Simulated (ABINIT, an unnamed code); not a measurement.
# RbBr (Fm-3m): one start, several treatments of the self-energy

Wanted: the gap of RbBr (Fm-3m) under several approximations, with cost.

Program: ABINIT 10.8.3. Level of theory: PBE and many-body steps on it, plane waves. Results are calculated unless marked as measured.

This is a report of a sequence of runs, with most program output left out.

The database entry behind the starting cell differs from later determinations by our own check (about 0.5 % short), so it need not match the best structure at ambient conditions.

### 1. The starting structure

The structure is cubic, space group Fm-3m (No. 225). Conventional cell: a = 6.854 Å, b = 6.854 Å, c = 6.854 Å, α = 90.00°, β = 90.00°, γ = 90.00°. Nearest to Rb lie 6 Br at 3.43 Å. Nearest to Br lie 6 Rb at 3.43 Å. Farther neighbours and most contacts between anions are not listed.

The cell and positions come from the Crystallography Open Database and are kept as given unless a step says otherwise.

### 2. Empty states on the mesh, 4×4×4 mesh, 1478 bands

This step: ABINIT 10.8.3; DFT, PBE, plane waves, norm-conserving pseudopotentials.

The sums over transitions need many empty states on a uniform mesh; this step solves for them.

File run.abi:

```
acell 3*1.0 Angstrom
rprim 
  0.000000000000 3.427000000000 3.427000000000
  3.427000000000 0.000000000000 3.427000000000
  3.427000000000 3.427000000000 -0.000000000000
ntypat 2
znucl 37 35
natom 2
typat 1 2
xred 
  0.000000000000 0.000000000000 0.000000000000
  0.500000000000 0.500000000000 0.500000000000
pp_dirpath "pseudos"
pseudos "Rb.upf, Br.upf"
ecut 19
ngkpt 4 4 4
nshiftk 1
shiftk 0 0 0
kptopt 1
chksymbreak 0
irdden 1
istwfk *1
nband 1478
prtvol 0
optdriver 6
gwr_task "HDIAGO"
paral_kgb 0
occopt 1
indata_prefix "in"
outdata_prefix "out"
tmpdata_prefix "tmp"
```

Run with:

```
OMP_NUM_THREADS=1 mpirun -n 4 abinit run.abi > log
```

Wall time 27 s (4 MPI ranks of Arm Neoverse V1, shared host); peak memory 1.4 GiB; 1.8 min of CPU time.

This step gave:

```
gap                                                           : 4.364 eV
k of the valence top                                          : 0, 0, 0
k of the conduction bottom                                    : 0, 0, 0
least direct gap                                              : 4.364 eV
k points computed                                             : 8
lowest point of the top converged band, above the valence top : 394.4428 eV
```

On this mesh the gap is 4.364 eV.

The density comes from a self-consistent run that is not shown.

### 3. Screening, 4×4×4 mesh, 604 bands, screening to 283 eV

The RPA dielectric matrix is built and inverted for each q.

This step: RPA screening on PBE, plane waves, norm-conserving pseudopotentials.

run.abi, as its differences from that of step 2:

```diff
@@ -20,10 +20,11 @@
 chksymbreak 0
-irdden 1
 istwfk *1
-nband 1478
-prtvol 0
-optdriver 6
-gwr_task "HDIAGO"
-paral_kgb 0
 occopt 1
+irdwfk 1
+optdriver 3
+nband 604
+ecuteps 10.4
+inclvkb 2
+awtr 1
+symchi 1
 indata_prefix "in"
```

It took 9.1 min on 4 MPI ranks; peak memory 3.3 GiB; 36 min of CPU time.

Numbers from this step:

* ε∞ with local fields, on this mesh, along the program's q direction: 2.365
* the same without local fields: 2.844
* plasma frequency: 16.56 eV
* plane waves in the screening matrix: 893

Local fields lower ε∞ by 17 %.

### 4. G0W0, Godby-Needs plasmon pole

The self-energy is evaluated for the states that the input lists, and the levels follow from it, in one-shot runs by the linearised quasiparticle equation.

This step: G0W0 on PBE, plane waves, norm-conserving pseudopotentials.

run.abi, as its differences from that of step 3:

```diff
@@ -23,8 +23,15 @@
 irdwfk 1
-optdriver 3
+optdriver 4
 nband 604
+gwcalctyp 0
+ecutsigx 19
+symsigma 1
+nkptgw 1
+kptgw 
+  0.0000000000 0.0000000000 0.0000000000
+bdgw 
+  6 12
 ecuteps 10.4
-inclvkb 2
-awtr 1
-symchi 1
+irdscr 1
+ppmodel 1
 indata_prefix "in"
```

Wall time 5.1 min (4 MPI ranks); peak memory 4.5 GiB; 20 min of CPU time.

This step gave:

| Property | Result |
| --- | --- |
| G0W0 gap on the points computed | 6.888 eV |
| starting gap on the mesh | 4.364 eV |
| k of the valence top | 0, 0, 0 |
| k of the conduction bottom | 0, 0, 0 |
| Z at the valence top | 0.811 |
| Z at the conduction bottom | 0.867 |
| least direct G0W0 gap on the computed points | 6.888 eV |

The gap on the mesh goes from 4.36 eV to 6.89 eV, a correction of +2.52 eV.

### 5. G0W0, Engel-Farid plasmon pole

run.abi, as its differences from that of step 4:

```diff
@@ -35,3 +35,3 @@
 irdscr 1
-ppmodel 1
+ppmodel 4
 indata_prefix "in"
```

Run time: 2.1 min. Hardware: 4 MPI ranks; peak memory 3.8 GiB; 8.3 min of CPU time.

Numbers from this step:

```
G0W0 gap on the points computed              : 7.029 eV
starting gap on the mesh                     : 4.364 eV
k of the valence top                         : 0, 0, 0
k of the conduction bottom                   : 0, 0, 0
Z at the valence top                         : 0.82
Z at the conduction bottom                   : 0.873
least direct G0W0 gap on the computed points : 7.029 eV
```

Against G0W0 in ABINIT (4×4×4 mesh, 604 bands, screening to 283 eV, Godby-Needs plasmon pole), the gap moves by +0.141 eV.

### 6. G0W0, Hybertsen-Louie plasmon pole

run.abi, as its differences from that of step 5:

```diff
@@ -35,3 +35,3 @@
 irdscr 1
-ppmodel 4
+ppmodel 2
 indata_prefix "in"
```

The job ended after 5 min (4 MPI ranks; peak memory 4.2 GiB).

This step gave:

```yaml
g0w0_gap_on_the_points_computed: 7.16 eV
starting_gap_on_the_mesh: 4.364 eV
k_of_the_valence_top: 0, 0, 0
k_of_the_conduction_bottom: 0, 0, 0
least_direct_g0w0_gap_on_the_computed_points: 7.16 eV
```

Against G0W0 in ABINIT (4×4×4 mesh, 604 bands, screening to 283 eV, Godby-Needs plasmon pole), the gap moves by +0.272 eV.

### 7. One-shot Hartree-Fock

This step: one-shot Hartree-Fock on PBE, plane waves, norm-conserving pseudopotentials.

run.abi, as its differences from that of step 6:

```diff
@@ -24,4 +24,4 @@
 optdriver 4
-nband 604
-gwcalctyp 0
+nband 12
+gwcalctyp 5
 ecutsigx 19
@@ -33,5 +33,4 @@
   6 12
-ecuteps 10.4
-irdscr 1
-ppmodel 2
+ixc_sigma 40
+fftgw 31
 indata_prefix "in"
```

Elapsed: 2.5 s, on 4 MPI ranks; peak memory 0.12 GiB; 9.7 s of CPU time.

Numbers from this step:

```
quasiparticle gap on the points computed              : 11.67 eV
starting gap on the mesh                              : 4.364 eV
k of the valence top                                  : 0, 0, 0
k of the conduction bottom                            : 0, 0, 0
least direct quasiparticle gap on the computed points : 11.67 eV
```

Against G0W0 in ABINIT (4×4×4 mesh, 604 bands, screening to 283 eV, Godby-Needs plasmon pole), the gap moves by +4.779 eV.

### 8. Screening, 4×4×4 mesh, 604 bands, screening to 283 eV

This step: RPA screening on PBE, plane waves, norm-conserving pseudopotentials.

run.abi, as its differences from that of step 7:

```diff
@@ -23,14 +23,14 @@
 irdwfk 1
-optdriver 4
-nband 12
-gwcalctyp 5
-ecutsigx 19
-symsigma 1
-nkptgw 1
-kptgw 
-  0.0000000000 0.0000000000 0.0000000000
-bdgw 
-  6 12
-ixc_sigma 40
-fftgw 31
+optdriver 3
+nband 604
+ecuteps 10.4
+inclvkb 2
+awtr 1
+symchi 1
+gwcalctyp 2
+nfreqre 16
+freqremax 40 eV
+nfreqim 8
+spmeth 1
+nomegasf 120
 indata_prefix "in"
```

Wall time 35 min (4 MPI ranks); peak memory 6.3 GiB; 2.3 h of CPU time.

Numbers from this step:

```
ε∞ with local fields, on this mesh, along the program's q direction : 2.394
the same without local fields                                       : 2.885
plasma frequency                                                    : 16.56 eV
plane waves in the screening matrix                                 : 893
```

### 9. G0W0, contour deformation

This step: G0W0 on PBE, plane waves, norm-conserving pseudopotentials.

run.abi, as its differences from that of step 8:

```diff
@@ -23,14 +23,15 @@
 irdwfk 1
-optdriver 3
+optdriver 4
 nband 604
+gwcalctyp 2
+ecutsigx 19
+symsigma 1
+nkptgw 1
+kptgw 
+  0.0000000000 0.0000000000 0.0000000000
+bdgw 
+  6 12
 ecuteps 10.4
-inclvkb 2
-awtr 1
-symchi 1
-gwcalctyp 2
-nfreqre 16
-freqremax 40 eV
-nfreqim 8
-spmeth 1
-nomegasf 120
+irdscr 1
+gwmem 01
 indata_prefix "in"
```

Run time: 2.5 min. Hardware: 4 MPI ranks; peak memory 4 GiB; 10 min of CPU time.

Numbers from this step:

```
G0W0 gap on the points computed              : 6.79 eV
starting gap on the mesh                     : 4.364 eV
k of the valence top                         : 0, 0, 0
k of the conduction bottom                   : 0, 0, 0
least direct G0W0 gap on the computed points : 6.79 eV
```

Against G0W0 in ABINIT (4×4×4 mesh, 604 bands, screening to 283 eV, Godby-Needs plasmon pole), the gap moves by −0.098 eV.

### 10. Side by side

Times are wall times on 4 MPI ranks of Arm Neoverse V1, shared host, good to a factor of about two. A run's time includes the screening step that it read.

```tsv
run	mesh	bands	screening cutoff (eV)	DFT gap (eV)	gap on the mesh (eV)	direct (eV)	ε∞ used	time
G0W0, Godby-Needs plasmon pole	4×4×4	604	283	4.364	6.888	6.888	2.37	14 min
G0W0, Engel-Farid plasmon pole	4×4×4	604	283	4.364	7.029	7.029	2.37	11 min
G0W0, Hybertsen-Louie plasmon pole	4×4×4	604	283	4.364	7.160	7.160	2.37	14 min
one-shot Hartree-Fock	4×4×4	-	-	4.364	11.667	11.667	-	2.5 s
G0W0, contour deformation	4×4×4	604	283	4.364	6.790	6.790	2.39	38 min
```

### 11. Results

* G0W0, Godby-Needs plasmon pole: 6.888 eV
* G0W0, Engel-Farid plasmon pole: 7.029 eV
* G0W0, Hybertsen-Louie plasmon pole: 7.160 eV
* one-shot Hartree-Fock: 11.667 eV
* G0W0, contour deformation: 6.790 eV
* known limits: not at the basis limit; no spin-orbit coupling

In words: G0W0, Engel-Farid plasmon pole: +0.141 eV against G0W0, Godby-Needs plasmon pole. G0W0, Hybertsen-Louie plasmon pole: +0.272 eV against G0W0, Godby-Needs plasmon pole. One-shot Hartree-Fock: +4.779 eV against G0W0, Godby-Needs plasmon pole. G0W0, contour deformation: −0.098 eV against G0W0, Godby-Needs plasmon pole. Bare exchange alone opens the gap to 11.67 eV; against G0W0, correlation takes back 4.78 eV. Bands and cutoff are finite, so the gap is not at the basis limit. The miss can reach some tenths of an eV and take either sign; the mesh is an error of its own. In the G0W0 runs levels were corrected at 1 k point alone, so a gap called «on the mesh» is the least over those, and an edge elsewhere would be missed. The many-body steps are scalar-relativistic: spin-orbit coupling is not in them.

[Paths, hosts, dates, memory and timing lines, banners, echoed tables and standing remarks are left out of the program output.]

[Logs are printed without paths, hosts, clocks, repeated set-up lines and the standing remarks that a program may print on its own settings, such as how far it seeks lower states.]

[Runs of the session that timed out or met a known fault of the program may be left out.]

[Hosts, paths, dates, database ids (printed as entryN), source tags and the programs' standing remarks are cut or masked in the printed files.]

[G0W0 gaps are taken among the corrected bands and points alone; a level outside them can change the order at an edge.]

[Where the unnamed code stands beside ABINIT at settings called matched, ABINIT's density can come from a denser mesh and the files from another edition; pairs whose starting gaps differed by over 0.03 eV were left out, so agreement reads better than it is.]
